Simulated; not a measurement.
# How well the gap of Be5Pt (F-43m) can be computed

Wanted: the gap of Be5Pt (F-43m) by functionals, hybrids and G0W0, carried to the basis limit, with what remains uncertain.

Main program and level: unnamed code; density functionals, hybrids, G0W0, plane waves, PAW.

**Experimental background.**

- Gap 30 meV: upper bound on transport gap from Arrhenius analysis of resistivity; Arrhenius fit of electrical resistivity in diamond anvil cell; bulk crystal (arc-melted polycrystal, slightly Be-rich with Be inclusions) (“Remarkable low-energy properties of the pseudogapped semimetal Be5Pt”, 2020, arxiv:2005.08327).

## Step 1: The structure

Symmetry: F-43m, No. 216, cubic system. Conventional cell: a = 5.963 Å, b = 5.963 Å, c = 5.963 Å, α = 90.00°, β = 90.00°, γ = 90.00°. Nearest to Be lie 12 Be at 2.47 Å and 4 Pt at 2.58 Å. Nearest to Be lie 9 Be at 2.10 to 2.47 Å and 3 Pt at 2.47 Å. Nearest to Pt lie 16 Be at 2.47 to 2.58 Å. Farther neighbours are not listed.

The cell and positions are those that the Materials Project relaxed with its own functionals (PBE, PBE+U or r2SCAN), kept fixed. Spin-orbit coupling is left out unless a step names it.

## Step 2: LDA bands

The cheap functional maps the bands first; the places of the edges decide which points the dearer methods must see.

This step: DFT, LDA, plane waves, PAW; PAW set soft_1.

Input file input.yaml:

```yaml
crystal:
  lattice:
    - [0.0, 2.98130207, 2.98130207]
    - [2.98130207, 0.0, 2.98130207]
    - [2.98130207, 2.98130207, 0.0]
  atoms:
    - { symbol: Be, position: [0.25, 0.25, 0.25] }
    - { symbol: Be, position: [0.62426262, 0.62426262, 0.12721213] }
    - { symbol: Be, position: [0.62426262, 0.12721213, 0.62426262] }
    - { symbol: Be, position: [0.12721213, 0.62426262, 0.62426262] }
    - { symbol: Be, position: [0.62426262, 0.62426262, 0.62426262] }
    - { symbol: Pt, position: [0.0, 0.0, 0.0] }
kpoints:
  mp_grid: { grid: [6, 6, 6] }
  band_path:
    path:
      - [[0.0, 0.0, 0.0], [-0.5, -0.5, 0.0], [-0.375, -0.375, 0.25]]
      - [[-0.375, 0.0, 0.375], [0.0, 0.0, 0.0], [0.0, 0.0, 0.5], [-0.5, -0.25, 0.25], [-0.5, -0.5, 0.0]]
    npoints: 10
hamiltonian:
  xc: lda
  pseudopotentials: { kind: paw, paw: { folder: soft_1 }, xc_functional: pbe }
scf:
  occupations: { method: fermi_dirac, width: 0.02 }
  n_extra_bands: 6
output:
  eigenvalues: true
  write_density: true
  write_potential: true
  elf: true
  volumetric_format: npy
```

The run is started by

```sh
$ dft run input.yaml --threads 4 --pin off --max-ram 138240MiB --backend cuda --events-out ev --progress --plain --runs-dir out --devices 1 --max-vram 26GiB
```

Numbers of over 12 decimals in the logs are rounded to 6 here.

The log of the run:

```text
scf.n_extra_bands = 6 over 14 filled bands (N_el = 28.0): the run solves 20 bands
GPUs: using 1 of 1 available (devices: 1).
Engine: dft, x86_64-unknown-linux-gnu
Pseudopotentials: kind: paw
Pseudopotential: Be, paw, valence charge 2, recommended cutoff 420 eV (normal), soft_1/Be.paw
Pseudopotential: Pt, paw, valence charge 18, recommended cutoff 420 eV (normal), soft_1/Pt.paw
Functional definition: SPW92
  exchange = slater_x
  correlation = pw_c
device memory: the entry about to start is reckoned to put 0.8 GiB on a device that reports 73.3 GiB free (of which the cap on the GPU budget leaves the run 26.0 GiB)
GPU FFT provider: cuFFT
GPU libraries: cuBLAS 13.8.2, cuFFT 12.4.0, cuSOLVER 12.3.4
Crystal: 6 atoms, lattice volume = 52.997 Å³
Basis set: ecut = 420 eV, 1037 PW (Γ)
Bands: 20, of which v1, the nominal top of the filled ones, is band 14 counted from 1 (13 counted from 0)
Symmetry: 24 space group operations
Space group: F-43m (ITA 216), of the structure as read, at distance tolerance 3.8e-5 Å
k-points: 16 of 216 (time reversal used)
Non-local potential: Be, projectors of the file, l = 0: 2, l = 1: 2, l = 2: 1
Non-local potential: Pt, projectors of the file, l = 0: 3, l = 1: 2, l = 2: 2, l = 3: 1
PAW form: soft (Blöchl's): semilocal exchange-correlation on the pseudo side does not see the compensation charge
PAW frozen core: Be, regenerated for the run's functional, and the local potential with it (the file was generated under x = pbe(κ = 0.804, μ = 0.219515), c = pbe(β = 0.066725))
PAW frozen core: Pt, regenerated for the run's functional, and the local potential with it (the file was generated under x = pbe(κ = 0.804, μ = 0.219515), c = pbe(β = 0.066725))
PAW one-centre angular grid: Be, 110 points (default); XC on 64 Gauss nodes
PAW one-centre angular grid: Pt, 590 points (default); XC on 64 Gauss nodes
Initial density: superposition of atomic densities (chi_scale 0.1, normalization cell, long waves kept (reshape's long-wave potential 0.00 eV rms))
Initial wavefunctions: pseudopotential atomic-orbital guess
GPU buffer pool allocated for 27000 grid points (all kernels)
GPU transforms: local potential and band sums: pruned to the plane-wave sphere, on 30×30×30
Functional: x = slater, c = lda
SCF iter   1: F=—  HF=-12697.505772 eV  |F-HF|=—  |Δ(HF+E_count)|=         —  Δρ=1.98e-1  dr2=3.91e1  ethr=3.10e-3  ⟨swp⟩=5.8  Hψ=1638  notcnv=0
preconditioner: auto → none  [insulator: Δε(μ)=1.271 eV  Ē_g=9.076 eV  σ=0.020 eV  W_gap=1.00  n_scr=14 (ndim 8)  ℏωp=22.8 eV  f_vac=0.000  D(μ)=0.00/eV (n_scr^D=0)  ε∞_Penn≈7.3]
SCF iter   2: F=—  HF=-12690.925595 eV  |F-HF|=—  |Δ(HF+E_count)|=    6.58e0  Δρ=5.63e-2  dr2=2.91e0  ethr=3.10e-3  ⟨swp⟩=3.0  Hψ=783  notcnv=0  defer=32
SCF iter   3: F=—  HF=-12690.343206 eV  |F-HF|=—  |Δ(HF+E_count)|=   5.82e-1  Δρ=1.08e-2  dr2=7.78e-2  ethr=3.10e-3  ⟨swp⟩=3.1  Hψ=617  notcnv=0  defer=16
SCF iter   4: F=—  HF=-12690.322885 eV  |F-HF|=—  |Δ(HF+E_count)|=   2.03e-2  Δρ=7.58e-4  dr2=3.09e-4  ethr=2.78e-4  ⟨swp⟩=2.7  Hψ=672  notcnv=0  defer=16
SCF iter   5: F=—  HF=-12690.322848 eV  |F-HF|=—  |Δ(HF+E_count)|=   3.78e-5  Δρ=2.91e-4  dr2=3.07e-5  ethr=1.10e-6  ⟨swp⟩=2.1  Hψ=485  notcnv=0  defer=16
SCF iter   6: F=—  HF=-12690.322835 eV  |F-HF|=—  |Δ(HF+E_count)|=   1.23e-5  Δρ=5.63e-5  dr2=3.24e-6  ethr=1.10e-7  ⟨swp⟩=2.0  Hψ=459  notcnv=0  defer=16
SCF iter   7: F=—  HF=-12690.322834 eV  |F-HF|=—  |Δ(HF+E_count)|=   8.65e-7  Δρ=1.21e-5  dr2=1.41e-7  ethr=1.16e-8  ⟨swp⟩=2.2  Hψ=428  notcnv=0  defer=16
SCF iter   8: F=-12690.322834 eV  HF=-12690.322834 eV  |F-HF|=4.40e-9  |Δ(HF+E_count)|=   3.70e-8  Δρ=2.31e-6  dr2=5.21e-9  ethr=3.57e-10  ⟨swp⟩=7.1  Hψ=982  notcnv=0
SCF 1 converged in 8 iterations: F = -12690.322834 eV  dr2 = 5.21e-9
[...]
device memory: the entry about to start is reckoned to put 1.2 GiB on a device that reports 72.4 GiB free (of which the cap on the GPU budget leaves the run 26.0 GiB)
NSCF: frozen V_eff on 62 k-points, pencils in batches of 32, up to order 88
SCF converged after 8 iterations
Free energy (F): -12690.322834 eV
Harris-Foulkes:  -12690.322834 eV  (|F-HF|=4.40e-9)
Internal energy: -12690.322802 eV  (E = F + TS)
E sigma→0 (E₀):  -12690.322818 eV
Entropy (-TS):   -0.000032 eV (-0.005 meV/atom)
Fermi energy:    12.725607 eV
--- Per-component energies (eV) ---
  E_band       = -268.657385
  E_kinetic    = 703.493947
  E_local      = -2466.539015  (includes V_loc(G=0)·N_el)
  E_nonlocal   = 228.431588
  E_hartree    = 987.901885
  E_xc         = -334.699756
  E_vxc        = -378.371585  (∫ρ·V_xc dr)
  E_paw        = -9478.881470  (= ΣΔE_a)
  E_vpaw       = -331.480919  (= ΣTr[D̂ρ^β])
  E_aug_tail   = 0.001103  (compensation charges beyond the density's cutoff)
  E_ewald      = -2330.646427
  E_core_change = 0.615344  (= ΣΔE_core)
  E_smearing   = -0.000032  (= −TS)
  E_closure    = -0.000000  (closes the sum)
  Σ components = -12690.322834   (vs F -12690.322834, Δ=0.00e0)
--- Band table (eV; the first three rows and the last of 16) ---
  k-point 0: bands = [... 10 lower, 8.6704, 12.3769, 12.3769, 12.3769, 15.2678, 15.9028, 15.9028, 15.9028, ... 2 higher]
  k-point 1: bands = [... 10 lower, 8.6655, 11.0277, 12.1856, 12.1856, 15.3437, 15.3437, 15.5212, 16.8569, ... 2 higher]
  k-point 2: bands = [... 10 lower, 8.2008, 9.8430, 11.4150, 11.4150, 15.0856, 15.0856, 15.7683, 17.7580, ... 2 higher]
  k-point 15: bands = [... 10 lower, 8.4114, 8.4828, 9.4268, 11.5994, 12.8734, 16.7444, 16.8297, 18.9643, ... 2 higher]
```

Wall time 3.3 s (1 × NVIDIA H100 80GB HBM3 (shared by 3 runs) with 4 threads of AMD EPYC 7R13 (Zen 3), shared host); peak memory 0.89 GiB; 2.5 s of CPU time.

In the SCF lines HF is the Harris–Foulkes energy and dr2 the Hartree energy of the density residual, in eV; the loop may stop once dr2 is under the threshold and the program's other checks hold. Hψ counts applications of the Hamiltonian.

This step gave:

| Item | Value |
| --- | --- |
| filled bands | 14 |
| gap | 0.1729 eV |
| valence top at | k = (-0.150, 0.000, 0.150) |
| conduction bottom at | X |
| least direct gap | 0.7741 eV |

The gap is indirect, with the least direct gap 0.60 eV higher.

The electronic bands at the labelled points (eV, zero at the top of the highest nominally filled band):

```csv
point,band 11,band 12,band 13,band 14,band 15,band 16,band 17,band 18
Γ,-4.02,-0.31,-0.31,-0.31,2.58,3.21,3.21,3.21
halfway,-3.39,-2.15,-2.14,-2.14,0.72,4.97,4.97,5.06
X,-4.39,-4.18,-4.18,-2.02,0.17,5.07,6.00,6.00
halfway,-4.27,-3.89,-3.76,-1.82,0.22,4.57,5.29,6.34
U,-4.02,-3.76,-3.05,-1.70,0.72,3.74,4.46,6.47
jump to K,-4.02,-3.76,-3.05,-1.70,0.72,3.74,4.46,6.47
halfway,-3.99,-2.80,-2.17,-0.33,1.47,2.73,3.69,5.27
Γ,-4.02,-0.31,-0.31,-0.31,2.58,3.21,3.21,3.21
halfway,-4.16,-2.44,-0.83,-0.83,2.44,2.44,2.92,4.77
L,-4.61,-3.01,-1.84,-1.84,2.45,2.45,3.32,5.24
halfway,-4.44,-2.92,-2.70,-1.90,1.83,2.85,4.08,5.28
W,-4.28,-4.17,-3.18,-0.59,0.18,3.39,3.96,6.29
halfway,-4.30,-4.21,-3.40,-1.48,0.18,4.36,4.67,6.25
X,-4.39,-4.18,-4.18,-2.02,0.17,5.07,6.00,6.00
```

Valence density in the ac plane of a cell with a along [110], b along [-110] and c along [001] of the cube at fractional y = 0.000, with atoms of Be and Pt within 0.2 Å of it. It is the smooth field of the valence electrons, not physical close to the nuclei.

Values in units of 1e0 e/Å³, 9 rows by 16 columns, each cell a mean:
```
7.1 2.3 0.4 0.2 0.2 0.3 1.2 5.8 7.1 2.3 0.4 0.2 0.2 0.3 1.2 5.8
0.8 0.4 0.3 0.2 0.2 0.2 0.3 0.7 0.8 0.4 0.3 0.2 0.2 0.2 0.3 0.7
0.3 0.2 0.2 0.2 0.1 0.2 0.2 0.3 0.3 0.2 0.2 0.2 0.1 0.2 0.2 0.3
0.3 0.3 0.2 0.2 0.2 0.2 0.2 0.3 0.3 0.3 0.2 0.2 0.2 0.2 0.2 0.3
0.4 0.3 0.2 0.2 0.2 0.2 0.3 0.4 0.4 0.3 0.2 0.2 0.2 0.2 0.3 0.4
0.3 0.2 0.2 0.3 0.3 0.2 0.2 0.3 0.3 0.2 0.2 0.3 0.3 0.2 0.2 0.3
0.3 0.3 0.3 0.3 0.3 0.3 0.3 0.3 0.3 0.3 0.3 0.3 0.3 0.3 0.3 0.3
1.6 0.7 0.3 0.3 0.3 0.3 0.5 1.3 1.6 0.7 0.3 0.3 0.3 0.3 0.5 1.3
8.9 3.0 0.5 0.3 0.2 0.3 1.5 7.4 8.9 3.0 0.5 0.3 0.2 0.3 1.5 7.4
```
Columns run along a (8.4 Å), rows up along c (6.0 Å), edges of the conventional cell, whose origin can differ from the input's. Atoms in or near the plane, at fractional coordinates: Be at (0.75, 0.75), Be at (0.25, 0.75), Be at (0.88, 0.38), Be at (0.38, 0.38), Be at (0.62, 0.38), Be at (0.12, 0.38), Pt at (0.50, 0.00), Pt at (0.00, 0.00).

ELF in the ac plane of a cell with a along [110], b along [-110] and c along [001] of the cube at fractional y = 0.000, with atoms of Be and Pt within 0.2 Å of it. It is the smooth field of the valence electrons, not physical close to the nuclei.

Values, 9 rows by 16 columns, each cell a mean:
```
0.55 0.43 0.40 0.44 0.42 0.44 0.38 0.53 0.55 0.43 0.40 0.44 0.42 0.44 0.38 0.53
0.38 0.39 0.48 0.21 0.13 0.43 0.43 0.37 0.38 0.39 0.48 0.21 0.13 0.43 0.43 0.37
0.54 0.47 0.36 0.08 0.04 0.27 0.45 0.52 0.54 0.47 0.36 0.08 0.04 0.27 0.45 0.52
0.74 0.58 0.42 0.37 0.36 0.40 0.52 0.70 0.74 0.58 0.42 0.37 0.36 0.40 0.52 0.70
0.84 0.52 0.25 0.39 0.43 0.27 0.38 0.79 0.84 0.52 0.25 0.39 0.43 0.27 0.38 0.79
0.62 0.11 0.03 0.39 0.51 0.09 0.03 0.48 0.62 0.11 0.03 0.39 0.51 0.09 0.03 0.48
0.50 0.39 0.39 0.62 0.66 0.46 0.35 0.48 0.50 0.39 0.39 0.62 0.66 0.46 0.35 0.48
0.40 0.38 0.53 0.63 0.63 0.59 0.41 0.39 0.40 0.38 0.53 0.63 0.63 0.59 0.41 0.39
0.58 0.45 0.38 0.50 0.49 0.44 0.39 0.56 0.58 0.45 0.38 0.50 0.49 0.44 0.39 0.56
```
Columns run along a (8.4 Å), rows up along c (6.0 Å), edges of the conventional cell, whose origin can differ from the input's. Atoms in or near the plane, at fractional coordinates: Be at (0.75, 0.75), Be at (0.25, 0.75), Be at (0.88, 0.38), Be at (0.38, 0.38), Be at (0.62, 0.38), Be at (0.12, 0.38), Pt at (0.50, 0.00), Pt at (0.00, 0.00).

## Step 3: LDA+SOC

Spin-orbit coupling can split or shift the edges; a non-collinear run measures by how much.

This step: DFT, LDA with spin-orbit coupling, plane waves, PAW; PAW set soft_1.

input.yaml, the sections that differ from step 2:

```yaml
kpoints:
  mp_grid: { grid: [6, 6, 6] }
  band_path:
    path:
      - [0.0, 0.0, 0.0]
      - [-0.5, -0.5, 0.0]
      - [-0.375, -0.375, 0.25]
      - [-0.375, 0.0, 0.375]
      - [0.0, 0.0, 0.5]
      - [-0.5, -0.25, 0.25]
      - [-0.15, 0.0, 0.15]
    npoints: 1
hamiltonian:
  xc: lda
  pseudopotentials: { kind: paw_fr, paw: { folder: soft_1 }, xc_functional: pbe }
scf:
  occupations: { method: fermi_dirac, width: 0.02 }
  n_extra_bands: 12
magnetization:
  noncollinear: true
  spin_orbit: true
# crystal, output: as in step 2
```

The log of the run:

```text
[...]
GPUs: using 1 of 1 available (devices: 1).
[...]
non-collinear run that drives no moment, with spin-orbit: no starting moment large enough to seed its density (crystal.atoms[].spin), no starting occupations that ask for one, no magnetisation constraint and no magnetic field, so the semilocal B_xc is pinned to zero
[...]
GPU FFT provider: cuFFT
[...]
k-point 0: bands = [... 24 lower, 12.4618, 12.4618, 12.4618, 12.4618, 15.2783, 15.2783, 15.6816, 15.6816, ... 8 higher]
  k-point 1: bands = [... 24 lower, 12.0588, 12.0588, 12.2499, 12.3535, 15.2482, 15.2916, 15.2916, 15.5397, ... 8 higher]
  k-point 2: bands = [... 24 lower, 11.2181, 11.2181, 11.5082, 11.6681, 14.9106, 15.0722, 15.1982, 15.1982, ... 8 higher]
  k-point 15: bands = [... 24 lower, 9.5318, 9.5996, 11.5861, 11.6524, 12.8335, 12.9893, 16.6337, 16.7573, ... 8 higher]
[key lines of the parts left out:]
SCF converged after 9 iterations
Magnetization: |M| = 0.0000 μB,  M = (+0.0000, +0.0000, +0.0000) μB
Free energy (F): -12723.634462 eV
Fermi energy:    12.721990 eV
```

It took 5.7 s on 1 × NVIDIA H100 80GB HBM3 (shared by 3 runs) with 4 threads; peak memory 0.91 GiB.

Numbers from this step:

* gap: 0.09068 eV
* valence top at: k = (-0.150, 0.000, 0.150)
* conduction bottom at: W
* least direct gap: 0.6750 eV

The gap stands −0.08 eV against LDA, and the conduction bottom moves to (-0.500, -0.250, 0.250).

## Step 4: HSE06

The screened hybrid is the usual rung above semilocal functionals: a quarter of exact exchange, cut off beyond a few ångström.

This step: DFT, HSE06, plane waves, PAW; PAW set soft_1.

Edit input.yaml of step 3 so:

```diff
@@ -13,3 +13,3 @@
 kpoints:
-  mp_grid: { grid: [6, 6, 6] }
+  mp_grid: { grid: [4, 4, 4] }
   band_path:
@@ -25,10 +25,7 @@
 hamiltonian:
-  xc: lda
-  pseudopotentials: { kind: paw_fr, paw: { folder: soft_1 }, xc_functional: pbe }
+  xc: hse06
+  pseudopotentials: { kind: paw, paw: { folder: soft_1 } }
 scf:
-  occupations: { method: fermi_dirac, width: 0.02 }
-  n_extra_bands: 12
-magnetization:
-  noncollinear: true
-  spin_orbit: true
+  occupations: { method: fixed }
+  n_extra_bands: 6
 output:
```

The log of the run:

```text
[...]
GPUs: using 1 of 1 available (devices: 1).
[...]
davidson cushion auto → on  (no smearing: the cushion is to keep the highest requested band from converging to the state above it; pin scf.eigensolver.cushion to override)
[...]
GPU FFT provider: cuFFT
GPU libraries: cuBLAS 13.8.2, cuFFT 12.4.0, cuSOLVER 12.3.4
Crystal: 6 atoms, lattice volume = 52.997 Å³
Basis set: ecut = 420 eV, 1037 PW (Γ)
[...]
Fermi energy:    12.383988 eV
[...]
--- Band table (eV; the first three rows and the last of 8) ---
  k-point 0: bands = [... 10 lower, 8.1639, 12.3840, 12.3840, 12.3840, 15.7749, 16.4203, 16.4203, 16.4203, ... 2 higher]
  k-point 1: bands = [... 10 lower, 7.9800, 9.9397, 11.7920, 11.7920, 15.6120, 15.6120, 16.1483, 18.2458, ... 2 higher]
  k-point 2: bands = [... 10 lower, 7.3664, 9.2650, 10.6636, 10.6636, 15.6185, 15.6185, 16.6444, 18.7463, ... 2 higher]
  k-point 7: bands = [... 10 lower, 7.7905, 7.9075, 8.9733, 12.0499, 13.1673, 16.7757, 17.3171, 19.8650, ... 2 higher]
[key lines of the parts left out:]
Free energy (F): -12994.218919 eV
```

The job ended after 9.7 s (1 × NVIDIA H100 80GB HBM3 (shared by 3 runs) with 4 threads; peak memory 1.1 GiB; 16 s of CPU time).

This step gave:

| Property | Result |
| --- | --- |
| gap | 0.3746 eV |
| valence top at | k = (-0.150, 0.000, 0.150) |
| conduction bottom at | X |
| least direct gap | 1.117 eV |

The gap stands +0.20 eV against LDA.

## Step 5: HSE06+SOC

This step: DFT, HSE06 with spin-orbit coupling, plane waves, PAW; PAW set soft_1.

Edit input.yaml of step 4 so:

```diff
@@ -26,11 +26,10 @@
   xc: hse06
-  pseudopotentials: { kind: paw, paw: { folder: soft_1 } }
+  pseudopotentials: { kind: paw_fr, paw: { folder: soft_1 } }
 scf:
-  occupations: { method: fixed }
-  n_extra_bands: 6
+  occupations: { method: fermi_dirac, width: 0.02 }
+  n_extra_bands: 12
+magnetization:
+  noncollinear: true
+  spin_orbit: true
 output:
   eigenvalues: true
-  write_density: true
-  write_potential: true
-  elf: true
-  volumetric_format: npy
```

The log of the run:

```text
[...]
GPUs: using 1 of 1 available (devices: 1).
[...]
GPU FFT provider: cuFFT
GPU libraries: cuBLAS 13.8.2, cuFFT 12.4.0, cuSOLVER 12.3.4
Crystal: 6 atoms, lattice volume = 52.997 Å³
Basis set: ecut = 420 eV, 1037 PW (Γ)
Bands: 40, of which v1, the nominal top of the filled ones, is band 28 counted from 1 (27 counted from 0)
Symmetry: 24 space group operations + 24 with time reversal
[...]
--- Band table (eV; the first three rows and the last of 8) ---
  k-point 0: bands = [... 24 lower, 12.4794, 12.4794, 12.4794, 12.4794, 15.7818, 15.7818, 16.2241, 16.2241, ... 8 higher]
  k-point 1: bands = [... 24 lower, 11.6077, 11.6077, 11.8766, 12.0253, 15.4440, 15.6661, 15.6661, 15.7215, ... 8 higher]
  k-point 2: bands = [... 24 lower, 10.4161, 10.4161, 10.8605, 10.8605, 15.4396, 15.4396, 15.8321, 15.8321, ... 8 higher]
  k-point 7: bands = [... 24 lower, 9.1285, 9.1548, 12.0234, 12.0744, 13.0903, 13.3148, 16.7173, 16.8033, ... 8 higher]
[key lines of the parts left out:]
Magnetization: |M| = 0.0000 μB,  M = (+0.0000, +0.0000, +0.0000) μB
Free energy (F): -13006.035569 eV
Fermi energy:    12.780273 eV
```

It took 21 s on 1 × NVIDIA H100 80GB HBM3 (shared by 3 runs) with 4 threads; peak memory 1.5 GiB; 50 s of CPU time.

Numbers from this step:

```
gap                  : 0.3617 eV
valence top at       : k = (-0.150, 0.000, 0.150)
conduction bottom at : W
least direct gap     : 1.016 eV
```

The gap stands −0.01 eV against HSE06.

[end of part 1 of 3]

[Paths, hosts, dates, memory and timing lines, banners, echoed tables and standing remarks are left out of the program output.]

[Logs are printed without paths, hosts, clocks, repeated set-up lines and the standing remarks that a program may print on its own settings, such as how far it seeks lower states.]

[Runs of the session that timed out or met a known fault of the program may be left out.]

[Cells called generated may have been cut or substituted from an entry of the Crystallography Open Database or the Materials Project.]

[Hosts, paths, dates, database ids (printed as entryN), source tags and the programs' standing remarks are cut or masked in the printed files.]
